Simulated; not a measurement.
# NiPSe3: which magnetic order is lowest

Does NiPSe3 prefer parallel or opposed moments?

Method: PBE with U = 6 eV on Ni d; plane-wave spin-polarised DFT, collinear, PAW, self-consistent single point; PAW set soft_1.

This is a report of a sequence of runs, with most program output left out.

In doubt: warnings of the run leave room for a lower electronic state (step 2), so energies may not be the lowest and differences between runs may mislead.

## 1. The starting structure

The structure is monoclinic, space group C2/m (No. 12). The conventional cell has a = 6.160 Å, b = 10.677 Å, c = 6.932 Å, α = 90.00°, β = 107.18°, γ = 90.00°. Ni has 6 Se at 2.50 to 2.51 Å nearest. Nearest to P lie 1 P at 2.24 Å and 3 Se at 2.25 Å. Nearest to Se lie 1 P at 2.25 Å and 2 Ni at 2.50 Å. Nearest to Se lie 1 P at 2.25 Å and 2 Ni at 2.50 to 2.51 Å. Farther neighbours and most contacts between anions are not listed.

## 2. Order 1, typed as ferro ++

The first start has every moment pointing the same way.

Contents of input.yaml:

```yaml
crystal:
  lattice:
    - [3.080181, -5.338396, 0.0]
    - [3.080181, 5.338396, 0.0]
    - [-2.047523, 0.0, 6.623039]
  atoms:
    - { symbol: Ni, position: [0.333351, 0.666649, 0.0], spin: 2.0 }
    - { symbol: Ni, position: [0.666649, 0.333351, 0.0], spin: 2.0 }
    - { symbol: P, position: [0.943587, 0.943587, 0.830796] }
    - { symbol: P, position: [0.056413, 0.056413, 0.169204] }
    - { symbol: Se, position: [0.28155, 0.28155, 0.768851] }
    - { symbol: Se, position: [0.71845, 0.71845, 0.231149] }
    - { symbol: Se, position: [0.922756, 0.564454, 0.768952] }
    - { symbol: Se, position: [0.564454, 0.922756, 0.768952] }
    - { symbol: Se, position: [0.077244, 0.435546, 0.231048] }
    - { symbol: Se, position: [0.435546, 0.077244, 0.231048] }
magnetization:
  spin_polarized: true
kpoints:
  mp_grid: { grid: [6, 6, 6] }
hamiltonian:
  xc: pbe
  hubbard:
    sites: [{ species: Ni, l: d, u_eff: 6.0 }]
    projectors: ortho-atomic
  pseudopotentials: { kind: paw, paw: { folder: soft_1 } }
scf:
  occupations: { method: fermi_dirac, width: 0.05 }
checkpoint:
  write: ground.run
  compress: false
  write_wavefunctions: false
  write_every: 100000
output:
  write_density: true
  write_potential: true
  elf: true
  volumetric_format: npy
```

Run with:

```console
dft run input.yaml --threads 4 --pin off --max-ram 15360MiB --backend cpu --events-out ev --progress --plain --runs-dir out
```

Wall time 47 s (4 threads of Intel Xeon 6975P-C (Granite Rapids), shared host); peak memory 2.3 GiB.

Site moment by atom:

```
atom  site moment (μB)
 Ni1              1.38
 Ni2              1.38
  P3              0.03
  P4              0.03
 Se5              0.09
 Se6              0.09
 Se7              0.09
 Se8              0.09
 Se9              0.09
Se10              0.09
```

The run ends ferromagnetic, with moments up to 1.38 μB.

Spin density in the ac plane of the conventional cell at fractional y = 0.000, with atoms of P and Se within 0.2 Å of it.

Ten even steps from '0' (-2.84 × 1e-2 e/Å³) to '9' (4.55 × 1e-2 e/Å³), each cell a mean:
```
44445544333343444
44457875433334444
33479986443444444
33464376444444444
44451255444445666
54554444444445666
45554444444444555
44444433344444444
44444333334444444
44444433333344444
44444444333344444
44444444443445554
55654444444445554
67654444444434544
55554444456404544
34444444457777533
44444433457997544
44443333345665444
44434433334444444
```
Columns run along a (6.2 Å), rows up along c (6.9 Å), edges of the conventional cell, whose origin can differ from the input's. Atoms in or near the plane, at fractional coordinates: P at (0.94, 0.83), P at (0.06, 0.17), Se at (0.28, 0.77), Se at (0.72, 0.23).

Valence density in the ac plane of the conventional cell at fractional y = 0.000, with atoms of P and Se within 0.2 Å of it. It is the smooth field of the valence electrons, not physical close to the nuclei.

Values in e/Å³, 10 rows by 16 columns, each cell a mean:
```
 1  1  0  0  0  0  0  0  0  0  0  0  0  0  1  1
 1  1  1  2 11  9  1  0  0  0  0  0  0  1  0  0
 1  1  1  8 30 13  1  0  0  0  0  0  0  1  0  0
 0  0  0  1  1  1  0  0  0  0  0  0  0  0  0  0
 0  0  0  0  0  0  0  0  0  0  0  0  0  0  0  0
 0  0  0  0  0  0  0  0  0  0  0  0  0  0  0  0
 0  0  0  0  0  0  0  0  0  0  1  2  2  1  0  0
 1  0  1  0  0  0  0  0  0  1  7 35 19  2  1  1
 0  0  1  0  0  0  0  0  0  1  2  5  2  1  1  1
 1  1  0  0  0  0  0  0  0  0  0  0  0  0  0  1
```
Columns run along a (6.2 Å), rows up along c (6.9 Å), edges of the conventional cell, whose origin can differ from the input's. Atoms in or near the plane, at fractional coordinates: P at (0.94, 0.83), P at (0.06, 0.17), Se at (0.28, 0.77), Se at (0.72, 0.23).

ELF in the ac plane of the conventional cell at fractional y = 0.000, with atoms of P and Se within 0.2 Å of it. It is the smooth field of the valence electrons, not physical close to the nuclei.

Ten even steps from '0' (0.01) to '9' (0.91), each cell a mean:
```
97423564211001379
67656787410002566
38866677410015510
69862267410036510
88752267300136645
77776786200125777
46899985100013444
25899862000001111
02566420000000000
00111000000123310
00000000002688852
22221000026899974
66653100047988875
86774100157645678
51475100267313689
00264100267545787
22452000368876686
88630000257764468
98410121123421269
```
Columns run along a (6.2 Å), rows up along c (6.9 Å), edges of the conventional cell, whose origin can differ from the input's. Atoms in or near the plane, at fractional coordinates: P at (0.94, 0.83), P at (0.06, 0.17), Se at (0.28, 0.77), Se at (0.72, 0.23).

## 3. Run 2 (antiferro +−)

Opposed moments come next; the k mesh has the same density, so that energies compare.

To compare like with like, the orbital state of the lowest run so far is carried over.

Contents of input.yaml:

```yaml
crystal:
  lattice:
    - [3.080181, -5.338396, 0.0]
    - [3.080181, 5.338396, 0.0]
    - [-2.047523, 0.0, 6.623039]
  atoms:
    - { symbol: Ni, position: [0.333351, 0.666649, 0.0], spin: 2.0 }
    - { symbol: Ni, position: [0.666649, 0.333351, 0.0], spin: -2.0 }
    - { symbol: P, position: [0.943587, 0.943587, 0.830796] }
    - { symbol: P, position: [0.056413, 0.056413, 0.169204] }
    - { symbol: Se, position: [0.28155, 0.28155, 0.768851] }
    - { symbol: Se, position: [0.71845, 0.71845, 0.231149] }
    - { symbol: Se, position: [0.922756, 0.564454, 0.768952] }
    - { symbol: Se, position: [0.564454, 0.922756, 0.768952] }
    - { symbol: Se, position: [0.077244, 0.435546, 0.231048] }
    - { symbol: Se, position: [0.435546, 0.077244, 0.231048] }
magnetization:
  spin_polarized: true
kpoints:
  mp_grid: { grid: [6, 6, 6] }
hamiltonian:
  xc: pbe
  hubbard:
    occupation_matrices:
      a0_more:
        matrix:
          - [0.9941, -0.0001, 0.0, 0.0, 0.0]
          - [-0.0001, 0.9914, 0.0, 0.001, 0.0]
          - [0.0, 0.0, 0.9915, 0.0, -0.0011]
          - [0.0, 0.001, 0.0, 0.9918, 0.0]
          - [0.0, 0.0, -0.0011, 0.0, 0.9918]
      a0_less:
        matrix:
          - [0.9903, 0.0008, 0.0, 0.0006, 0.0]
          - [0.0008, 0.5502, 0.0, -0.295, 0.0]
          - [0.0, 0.0, 0.5412, 0.0, 0.3]
          - [0.0006, -0.295, 0.0, 0.7851, 0.0]
          - [0.0, 0.0, 0.3, 0.0, 0.7822]
      a1_more:
        matrix:
          - [0.9941, -0.0001, 0.0, 0.0, 0.0]
          - [-0.0001, 0.9914, 0.0, 0.001, 0.0]
          - [0.0, 0.0, 0.9915, 0.0, -0.0011]
          - [0.0, 0.001, 0.0, 0.9918, 0.0]
          - [0.0, 0.0, -0.0011, 0.0, 0.9918]
      a1_less:
        matrix:
          - [0.9903, 0.0008, 0.0, 0.0006, 0.0]
          - [0.0008, 0.5502, 0.0, -0.295, 0.0]
          - [0.0, 0.0, 0.5412, 0.0, 0.3]
          - [0.0006, -0.295, 0.0, 0.7851, 0.0]
          - [0.0, 0.0, 0.3, 0.0, 0.7822]
    sites:
      - { site: 0, l: d, u_eff: 6.0, starting_ns: [{ spin: up, occupation_matrix: a0_more }, { spin: down, occupation_matrix: a0_less }] }
      - { site: 1, l: d, u_eff: 6.0, starting_ns: [{ spin: up, occupation_matrix: a1_less }, { spin: down, occupation_matrix: a1_more }] }
    projectors: ortho-atomic
  pseudopotentials: { kind: paw, paw: { folder: soft_1 } }
scf:
  occupations: { method: fermi_dirac, width: 0.05 }
  lower_state_search: "off"
checkpoint:
  write: ground.run
  compress: false
  write_wavefunctions: false
  write_every: 100000
```

Wall time 44 s (4 threads); peak memory 2.2 GiB; 2.9 min of CPU time.

Site moment by atom:

```
atom  site moment (μB)
 Ni1              1.34
 Ni2             -1.34
  P3              0.00
  P4              0.00
 Se5              0.00
 Se6              0.00
 Se7              0.00
 Se8              0.00
 Se9              0.00
Se10              0.00
```

The run ends antiferromagnetic, with moments up to 1.34 μB, 9.20 meV an atom below the first run in free energy.

## 4. Run 3 (ferro ++)

The density is converged from the given moments; the state reached depends on that start.

An open shell under U can end in several orbital states, so this order is run again from the occupation matrices of the lowest run so far.

Contents of input.yaml:

```yaml
crystal:
  lattice:
    - [3.080181, -5.338396, 0.0]
    - [3.080181, 5.338396, 0.0]
    - [-2.047523, 0.0, 6.623039]
  atoms:
    - { symbol: Ni, position: [0.333351, 0.666649, 0.0], spin: 2.0 }
    - { symbol: Ni, position: [0.666649, 0.333351, 0.0], spin: 2.0 }
    - { symbol: P, position: [0.943587, 0.943587, 0.830796] }
    - { symbol: P, position: [0.056413, 0.056413, 0.169204] }
    - { symbol: Se, position: [0.28155, 0.28155, 0.768851] }
    - { symbol: Se, position: [0.71845, 0.71845, 0.231149] }
    - { symbol: Se, position: [0.922756, 0.564454, 0.768952] }
    - { symbol: Se, position: [0.564454, 0.922756, 0.768952] }
    - { symbol: Se, position: [0.077244, 0.435546, 0.231048] }
    - { symbol: Se, position: [0.435546, 0.077244, 0.231048] }
magnetization:
  spin_polarized: true
kpoints:
  mp_grid: { grid: [6, 6, 6] }
hamiltonian:
  xc: pbe
  hubbard:
    occupation_matrices:
      a0_more:
        matrix:
          - [0.9934, 0.0, 0.0, 0.0, 0.0]
          - [0.0, 0.9893, 0.0, 0.0005, 0.0]
          - [0.0, 0.0, 0.9896, 0.0, -0.0007]
          - [0.0, 0.0005, 0.0, 0.9907, 0.0]
          - [0.0, 0.0, -0.0007, 0.0, 0.9907]
      a0_less:
        matrix:
          - [0.9905, 0.0008, 0.0, 0.0006, 0.0]
          - [0.0008, 0.5614, 0.0, -0.2858, 0.0]
          - [0.0, 0.0, 0.5484, 0.0, 0.2934]
          - [0.0006, -0.2858, 0.0, 0.792, 0.0]
          - [0.0, 0.0, 0.2934, 0.0, 0.7875]
      a1_more:
        matrix:
          - [0.9934, 0.0, 0.0, 0.0, 0.0]
          - [0.0, 0.9893, 0.0, 0.0005, 0.0]
          - [0.0, 0.0, 0.9896, 0.0, -0.0007]
          - [0.0, 0.0005, 0.0, 0.9907, 0.0]
          - [0.0, 0.0, -0.0007, 0.0, 0.9907]
      a1_less:
        matrix:
          - [0.9905, 0.0008, 0.0, 0.0006, 0.0]
          - [0.0008, 0.5614, 0.0, -0.2858, 0.0]
          - [0.0, 0.0, 0.5484, 0.0, 0.2934]
          - [0.0006, -0.2858, 0.0, 0.792, 0.0]
          - [0.0, 0.0, 0.2934, 0.0, 0.7875]
    sites:
      - { site: 0, l: d, u_eff: 6.0, starting_ns: [{ spin: up, occupation_matrix: a0_more }, { spin: down, occupation_matrix: a0_less }] }
      - { site: 1, l: d, u_eff: 6.0, starting_ns: [{ spin: up, occupation_matrix: a1_more }, { spin: down, occupation_matrix: a1_less }] }
    projectors: ortho-atomic
  pseudopotentials: { kind: paw, paw: { folder: soft_1 } }
scf:
  occupations: { method: fermi_dirac, width: 0.05 }
  lower_state_search: "off"
checkpoint:
  write: ground.run
  compress: false
  write_wavefunctions: false
  write_every: 100000
```

Run time: 36 s. Hardware: 4 threads; peak memory 2.3 GiB; 2.3 min of CPU time.

Site moment by atom:

```
atom  site moment (μB)
 Ni1              1.38
 Ni2              1.38
  P3              0.03
  P4              0.03
 Se5              0.09
 Se6              0.09
 Se7              0.09
 Se8              0.09
 Se9              0.09
Se10              0.09
```

The run ends ferromagnetic, with moments up to 1.38 μB.

It ends on the same state as the earlier run of this order.

## 5. The states side by side

Lowest of the starts tried; no proof of the ground state. Ranking, by row:

```
 typed order        final state  order kept  energy over the lowest (meV an atom)  energy (meV a magnetic atom)  largest moment (μB)  net moment (μB a cell)  atoms
antiferro +-  antiferromagnetic         yes                                     0                             0                 1.34                       0     10
    ferro ++      ferromagnetic         yes                                 9.195                         45.98                1.382                   3.998     10
```

## 6. Outcome

| Property | Result |
| --- | --- |
| lowest state found | antiferromagnetic (typed antiferro +−) |
| largest site moment in that state | 1.34 μB |
| net moment a cell in that state | 0 μB |
| next state | ferromagnetic, 46.0 meV a magnetic atom higher |

Of the runs that finished, the antiferromagnetic state from the start «antiferro +−» lies lowest, with moments up to 1.34 μB, 46 meV a magnetic atom below the next, a ferromagnetic state. The moments on Ni change by no more than 4 % between the orders, so they keep their size. A coupling run on the lowest state with moments reads a negative rotation (-20 meV a cell at q = (-0.50, -0.50, 0.00) of its cell, a point of a coarse mesh), so another order, collinear or not, may lie lower; for orders in the ranking the self-consistent energies outweigh this reading.

To bear in mind: Only 2 distinct collinear end states were compared; further patterns, canted and longer-period orders are not in the ranking. The cell is a computed entry of a database, at its computed volume; whether it is the phase that this substance takes at low temperature was not checked, so the results belong to this structure alone. The program's own search for lower states was off in the run that this rests on.

[Logs and program files are shortened in this print: banners, set-up blocks, solver, clock and traceback lines can be left out without a mark of their own.]

[Logs are printed without paths, hosts, clocks, repeated set-up lines and the standing remarks that a program may print on its own settings, such as how far it seeks lower states.]

[Hosts, paths, dates, database ids (printed as entryN), source tags and the programs' standing remarks are cut or masked in the printed files.]

[Where a cell is said to come from a database of computed structures, the database is the Materials Project.]
